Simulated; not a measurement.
# One crystal, many levels of theory: LiMgN (Pnma)

What gap does each level of theory give for LiMgN (Pnma), and in what time?

Program: an electronic-structure code. Level of theory: density functionals, hybrids and G0W0, plane waves, PAW. Results are calculated unless marked as measured.

This is a report of a sequence of runs, with most program output left out.

In doubt: masses and optical values from hybrid runs of this build are listed as unsure (steps 6, 7), which bears on the screening that GW takes from such a start.

**1. The starting structure**

The structure is orthorhombic, space group Pnma (No. 62). The conventional cell has a = 7.159 Å, b = 3.507 Å, c = 5.014 Å, α = 90.00°, β = 90.00°, γ = 90.00°. Li has 4 N at 2.14 to 2.42 Å and 2 Li at 2.24 Å nearest. Mg has 4 N at 2.09 to 2.17 Å nearest. Nearest to N lie 4 Mg at 2.09 to 2.17 Å and 4 Li at 2.14 to 2.42 Å. Farther neighbours and most contacts between anions are not listed.

The cell and positions come from the Crystallography Open Database and are kept as given unless a step says otherwise. The default PAW set here is soft_2. Its files were made with PBE.

**2. LDA on the 4×6×6 mesh**

Levels along a band path and on the mesh show where this functional puts the band edges.

This step: DFT, LDA, plane waves, PAW.

Contents of input.yaml:

```yaml
crystal:
  lattice:
    - [7.1586, 0.0, 0.0]
    - [0.0, 3.50691, 0.0]
    - [0.0, 0.0, 5.01424]
  atoms:
    - { symbol: Li, position: [0.0948, 0.25, 0.5281] }
    - { symbol: Li, position: [0.4052, 0.75, 0.0281] }
    - { symbol: Li, position: [0.5948, 0.25, 0.9719] }
    - { symbol: Li, position: [0.9052, 0.75, 0.4719] }
    - { symbol: Mg, position: [0.1442, 0.25, 0.0203] }
    - { symbol: Mg, position: [0.3558, 0.75, 0.5203] }
    - { symbol: Mg, position: [0.6442, 0.25, 0.4797] }
    - { symbol: Mg, position: [0.8558, 0.75, 0.9797] }
    - { symbol: "N", position: [0.3792, 0.25, 0.269] }
    - { symbol: "N", position: [0.1208, 0.75, 0.769] }
    - { symbol: "N", position: [0.8792, 0.25, 0.231] }
    - { symbol: "N", position: [0.6208, 0.75, 0.731] }
kpoints:
  mp_grid: { grid: [4, 6, 6] }
  band_path:
    path:
      - [[0.0, 0.0, 0.0], [0.5, 0.0, 0.0], [0.5, 0.5, 0.0], [0.0, 0.5, 0.0], [0.0, 0.0, 0.0], [0.0, 0.0, 0.5], [0.5, 0.0, 0.5], [0.5, 0.5, 0.5], [0.0, 0.5, 0.5], [0.0, 0.0, 0.5]]
      - [[0.5, 0.0, 0.0], [0.5, 0.0, 0.5]]
      - [[0.0, 0.5, 0.0], [0.0, 0.5, 0.5]]
      - [[0.5, 0.5, 0.0], [0.5, 0.5, 0.5]]
    npoints: 10
hamiltonian:
  xc: lda
scf:
  occupations: { method: fermi_dirac, width: 0.02 }
  n_extra_bands: 8
output:
  eigenvalues: true
  write_density: true
  write_potential: true
  elf: true
  volumetric_format: npy
```

Started as:

```bash
> dft run input.yaml --threads 3 --pin off --max-ram 92160MiB --backend cuda --events-out ev --progress --plain --runs-dir out --devices 1 --max-vram 13GiB
```

Wall time 7.9 s (1 × NVIDIA H100 80GB HBM3 (shared by 6 runs) with 3 threads of AMD EPYC 7R13 (Zen 3), shared host); peak memory 1 GiB.

This step gave:

```yaml
filled_bands: 36
gap: 2.347 eV
valence_top_at: Γ
conduction_bottom_at: Γ
least_direct_gap: 2.347 eV
```

Over mesh and path the gap is 2.347 eV, direct, at k = Γ.

**3. HSE06 on the 2×4×4 mesh**

HSE06 mixes in a quarter of exact exchange at short range.

This step: DFT, HSE06, plane waves, PAW.

input.yaml, the sections that differ from step 2:

```yaml
kpoints:
  mp_grid: { grid: [2, 4, 4] }
  band_path:
    path:
      - [0.0, 0.0, 0.0]
      - [0.5, 0.0, 0.0]
      - [0.5, 0.5, 0.0]
      - [0.0, 0.5, 0.0]
      - [0.0, 0.0, 0.5]
      - [0.5, 0.0, 0.5]
      - [0.5, 0.5, 0.5]
      - [0.0, 0.5, 0.5]
    npoints: 1
hamiltonian:
  xc: hse06
scf:
  occupations: { method: fixed }
  n_extra_bands: 8
# crystal, output: as in step 2
```

Run time: 29 s. Hardware: 1 × NVIDIA H100 80GB HBM3 (shared by 6 runs) with 3 threads; peak memory 1.3 GiB.

Numbers from this step:

| Quantity | Value |
| --- | --- |
| gap | 3.450 eV |
| valence top at | Γ |
| conduction bottom at | Γ |
| least direct gap | 3.450 eV |
| exact-exchange fraction | 0.25 |

Over mesh and listed points the gap is 3.450 eV, direct, at k = Γ. HSE06 against LDA: 3.450 − 2.347 = +1.103 eV. The runs also differ in mesh (4×6×6 and 2×4×4), so how much of this comes from the functional alone is not known.

**4. PBE0 on the 2×4×4 mesh**

PBE0 mixes in a quarter of exact exchange at all distances.

This step: DFT, PBE0, plane waves, PAW.

Edit input.yaml of step 3 so:

```diff
@@ -32,3 +32,3 @@
 hamiltonian:
-  xc: hse06
+  xc: pbe0
 scf:
@@ -38,5 +38 @@
   eigenvalues: true
-  write_density: true
-  write_potential: true
-  elf: true
-  volumetric_format: npy
```

Run time: 30 s. Hardware: 1 × NVIDIA H100 80GB HBM3 (shared by 6 runs) with 3 threads; peak memory 1.3 GiB.

Numbers from this step:

- gap: 4.146 eV
- valence top at: Γ
- conduction bottom at: Γ
- least direct gap: 4.146 eV
- exact-exchange fraction: 0.25

Over mesh and listed points the gap is 4.146 eV, direct, at k = Γ. PBE0 against HSE06: 4.146 − 3.450 = +0.696 eV, with the same mesh, files and cutoff, and both edges at the same k points.

**5. G0W0@LDA, 2×4×4 mesh, 690 empty bands, screening to 180 eV**

G0W0 replaces the xc potential by a self-energy built once from the orbitals of the start. Levels are corrected in the window of bands that the input names, at points of the mesh.

This step: G0W0 on LDA, plane waves, PAW.

Edit input.yaml of step 4 so:

```diff
@@ -20,19 +20,11 @@
   mp_grid: { grid: [2, 4, 4] }
-  band_path:
-    path:
-      - [0.0, 0.0, 0.0]
-      - [0.5, 0.0, 0.0]
-      - [0.5, 0.5, 0.0]
-      - [0.0, 0.5, 0.0]
-      - [0.0, 0.0, 0.5]
-      - [0.5, 0.0, 0.5]
-      - [0.5, 0.5, 0.5]
-      - [0.0, 0.5, 0.5]
-    npoints: 1
 hamiltonian:
-  xc: pbe0
+  xc: lda
 scf:
   occupations: { method: fixed }
-  n_extra_bands: 8
-output:
-  eigenvalues: true
+gw:
+  n_empty_bands: 690
+  ecut_chi: 180.0
+  qp_bands: [v4, c4]
+  qp_kpoints: band_edges
+  screening: { model: contour_deformation }
```

It took 75 s on 1 × NVIDIA H100 80GB HBM3 (shared by 6 runs) with 3 threads; peak memory 2.9 GiB.

Numbers from this step:

```yaml
bands_summed: 726
rpa_eps_infinity_on_this_mesh_eigenvalues: 4.832, 5.037, 5.364
plane_waves_in_the_screening_matrix: 699
g0w0_gap_over_the_corrected_points: 3.547 eV
k_of_the_valence_top: 0, 0, 0
k_of_the_conduction_bottom: 0, 0, 0
starting_gap_on_the_mesh: 2.341 eV
z_at_the_valence_top: 0.7346
z_at_the_conduction_bottom: 0.8007
least_direct_g0w0_gap_over_the_corrected_points: 3.547 eV
```

Over 14 of 18 irreducible mesh points the G0W0 gap is 3.547 eV, direct, at k = Γ. The LDA gap of this run on the mesh is 2.341 eV. The two states that bound the G0W0 gap lie that far apart at the start, so the correction of the gap is 3.547 − 2.341 = +1.206 eV.

**6. G0W0@HSE06, 2×4×4 mesh, 690 empty bands, screening to 180 eV**

This step: G0W0 on HSE06, plane waves, PAW.

Edit input.yaml of step 5 so:

```diff
@@ -21,3 +21,3 @@
 hamiltonian:
-  xc: lda
+  xc: hse06
 scf:
```

Run time: 2.3 min. Hardware: 1 × NVIDIA H100 80GB HBM3 (shared by 6 runs) with 3 threads; peak memory 3.1 GiB.

Numbers from this step:

- bands summed: 726
- RPA ε∞ on this mesh (eigenvalues): 3.811, 3.904, 4.106
- plane waves in the screening matrix: 699
- G0W0 gap over the corrected points: 4.081 eV
- k of the valence top: 0, 0, 0
- k of the conduction bottom: 0, 0, 0
- starting gap on the mesh: 3.450 eV
- Z at the valence top: 0.7715
- Z at the conduction bottom: 0.8296
- least direct G0W0 gap over the corrected points: 4.081 eV

Over 13 of 18 irreducible mesh points the G0W0 gap is 4.081 eV, direct, at k = Γ. The HSE06 gap of this run on the mesh is 3.450 eV. Other states bound it: the two that bound the G0W0 gap lie 3.452 eV apart in HSE06, so state for state the correction is 4.081 − 3.452 = +0.629 eV, while gap against gap it is 4.081 − 3.450 = +0.631 eV. G0W0@HSE06 against G0W0@LDA with 726 bands: 4.081 − 3.547 = +0.534 eV, with the same mesh, files and cutoffs, and both edges at the same k points.

**7. G0W0@PBE0, 2×4×4 mesh, 690 empty bands, screening to 180 eV**

This step: G0W0 on PBE0, plane waves, PAW.

Edit input.yaml of step 6 so:

```diff
@@ -21,3 +21,3 @@
 hamiltonian:
-  xc: hse06
+  xc: pbe0
 scf:
```

Elapsed: 2.3 min, on 1 × NVIDIA H100 80GB HBM3 (shared by 6 runs) with 3 threads; peak memory 3.1 GiB; 3 min of CPU time.

Numbers from this step:

| Quantity | Value |
| --- | --- |
| bands summed | 726 |
| RPA ε∞ on this mesh (eigenvalues) | 3.559, 3.629, 3.798 |
| plane waves in the screening matrix | 699 |
| G0W0 gap over the corrected points | 4.312 eV |
| k of the valence top | 0, 0, 0 |
| k of the conduction bottom | 0, 0, 0 |
| starting gap on the mesh | 4.146 eV |
| Z at the valence top | 0.7854 |
| Z at the conduction bottom | 0.8411 |
| least direct G0W0 gap over the corrected points | 4.312 eV |

Over 13 of 18 irreducible mesh points the G0W0 gap is 4.312 eV, direct, at k = Γ. The PBE0 gap of this run on the mesh is 4.146 eV. Other states bound it: the two that bound the G0W0 gap lie 4.160 eV apart in PBE0, so state for state the correction is 4.312 − 4.160 = +0.152 eV, while gap against gap it is 4.312 − 4.146 = +0.166 eV. G0W0@PBE0 against G0W0@HSE06 with 726 bands: 4.312 − 4.081 = +0.231 eV, with the same mesh, files and cutoffs, and both edges at the same k points. The program's warnings for this run: coarse exchange mesh.

**8. Gap and time by level**

Each gap is the least one over the points named; times are wall times on shared hosts, not benchmarks. A G0W0 time includes the run's own self-consistent start. Runs with listed points see these and the mesh alone, so an edge that moves elsewhere is missed. Rows marked * are further runs, not shown as steps, whose inputs differ from the G0W0 step on the same start in the columns given; solver thresholds can differ too.

| level | mesh | files, cutoff | bands summed, screening | points | gap (eV) | valence top | conduction bottom | least direct gap (eV) | time |
| --- | --- | --- | --- | --- | --- | --- | --- | --- | --- |
| LDA | 4×6×6 | soft_2 PAW, 420 eV | - | mesh and path | 2.347 | Γ | Γ | 2.347 | 7.9 s |
| HSE06 | 2×4×4 | soft_2 PAW, 420 eV | - | mesh and listed points | 3.450 | Γ | Γ | 3.450 | 29 s |
| PBE0 | 2×4×4 | soft_2 PAW, 420 eV | - | mesh and listed points | 4.146 | Γ | Γ | 4.146 | 30 s |
| G0W0@LDA* | 2×4×4 | soft_2 PAW, 420 eV | 149, 54 eV | 14 of 18 irreducible mesh points | 3.070 | Γ | Γ | 3.070 | 18 s |
| G0W0@LDA* | 2×4×4 | soft_2 PAW, 420 eV | 356, 108 eV | 14 of 18 irreducible mesh points | 3.346 | Γ | Γ | 3.346 | 21 s |
| G0W0@LDA | 2×4×4 | soft_2 PAW, 420 eV | 726, 180 eV | 14 of 18 irreducible mesh points | 3.547 | Γ | Γ | 3.547 | 75 s |
| G0W0@LDA* | 2×4×2 | soft_2 PAW, 420 eV | 356, 108 eV | 11 of 12 irreducible mesh points | 3.302 | Γ | Γ | 3.302 | 14 s |
| G0W0@HSE06 | 2×4×4 | soft_2 PAW, 420 eV | 726, 180 eV | 13 of 18 irreducible mesh points | 4.081 | Γ | Γ | 4.081 | 2.3 min |
| G0W0@PBE0 | 2×4×4 | soft_2 PAW, 420 eV | 726, 180 eV | 13 of 18 irreducible mesh points | 4.312 | Γ | Γ | 4.312 | 2.3 min |

**9. What came out**

| Quantity | Value |
| --- | --- |
| LDA, over mesh and path | 2.347 eV |
| HSE06, over mesh and listed points | 3.450 eV |
| PBE0, over mesh and listed points | 4.146 eV |
| G0W0@LDA (726 bands, 2×4×4), over 14 of 18 irreducible mesh points | 3.547 eV |
| G0W0@HSE06, over 13 of 18 irreducible mesh points | 4.081 eV |
| G0W0@PBE0, over 13 of 18 irreducible mesh points | 4.312 eV |
| known limits | finite bands, screening cutoff and k mesh; no spin-orbit coupling in G0W0 |

The rows run from 2.347 eV (LDA) to 4.312 eV (G0W0@PBE0). They differ in mesh, bands and screening cutoff of G0W0 and the points over which the gap was sought as well as in level, so only pairs that share these are like for like. PBE0 against HSE06: 4.146 − 3.450 = +0.696 eV, with the same mesh, files and cutoff, and both edges at the same k points. G0W0@HSE06 against G0W0@LDA with 726 bands: 4.081 − 3.547 = +0.534 eV, with the same mesh, files and cutoffs, and both edges at the same k points. G0W0@PBE0 against G0W0@HSE06 with 726 bands: 4.312 − 4.081 = +0.231 eV, with the same mesh, files and cutoffs, and both edges at the same k points. G0W0@LDA (726 bands, 2×4×4) moves the gap of its own start on the mesh by 3.547 − 2.341 = +1.206 eV, between the same two levels. Both edges that LDA shows over mesh and path lie at k points where levels were corrected. Levels at other points were not corrected, so a lower G0W0 gap elsewhere in the zone is not ruled out. G0W0@HSE06 moves the gap of its own start on the mesh by 4.081 − 3.450 = +0.631 eV, with other states at the edges (they lie 3.452 eV apart at the start). Both edges that HSE06 shows over mesh and listed points lie at k points where levels were corrected. Levels at other points were not corrected, so a lower G0W0 gap elsewhere in the zone is not ruled out. G0W0@PBE0 moves the gap of its own start on the mesh by 4.312 − 4.146 = +0.166 eV, with other states at the edges (they lie 4.160 eV apart at the start). Both edges that PBE0 shows over mesh and listed points lie at k points where levels were corrected. Levels at other points were not corrected, so a lower G0W0 gap elsewhere in the zone is not ruled out. For G0W0@LDA: from 149 bands and 54 eV to 726 bands and 180 eV the gap moves by 3.547 − 3.070 = +0.477 eV (rung by rung 3.070, 3.346, 3.547 eV); bands and screening cutoff rise together, so their parts are not told apart. A line in one over the bands through the two highest rungs gives 3.547 + (3.547 − 3.346) × 356 / (726 − 356) = 3.740 eV, and through the pair below 3.346 + (3.346 − 3.070) × 149 / (356 − 149) = 3.545 eV. Carried level by level, other states would bound the gap (3.714 eV), so the limit is not known. The other G0W0 rows are shown at one basis each (726 bands), so their distance from the limit is not known here. With the 2×4×2 mesh in place of the 2×4×4 mesh and all else as in the G0W0@LDA row with 356 bands, the gap differs by 3.302 − 3.346 = −0.044 eV, and that of the start by 2.341 − 2.341 = +0.000 eV. For G0W0@PBE0: the program's warnings for this run: coarse exchange mesh. The G0W0 runs are scalar-relativistic. G0W0@LDA runs of this series with other atomic data on the same mesh, not shown as steps, give 3.640 eV (hard PAW, 870 eV, 1059 bands, screening to 234 eV); where bands and cutoffs differ too, the part of the files is not isolated.

[Paths, hosts, dates, memory and timing lines, banners, echoed tables and standing remarks are left out of the program output.]

[Logs are printed without paths, hosts, clocks, repeated set-up lines and the standing remarks that a program may print on its own settings, such as how far it seeks lower states.]

[Runs of the session that timed out or met a known fault of the program may be left out.]

[Cells called generated may have been cut or substituted from an entry of the Crystallography Open Database or the Materials Project.]

[Hosts, paths, dates, database ids (printed as entryN), source tags and the programs' standing remarks are cut or masked in the printed files.]

[Where an RPA ε∞ is given, it is that of the G0W0 mesh and is not shown converged in it. Names of k-points follow the symmetry that the program found, which can be lower than the space group named. Band edges on a path are those of the sampled points; other points can move an edge, and change direct to indirect where valleys lie close.]

[Hybrid gaps are those of their k-mesh and are not shown converged in it.]
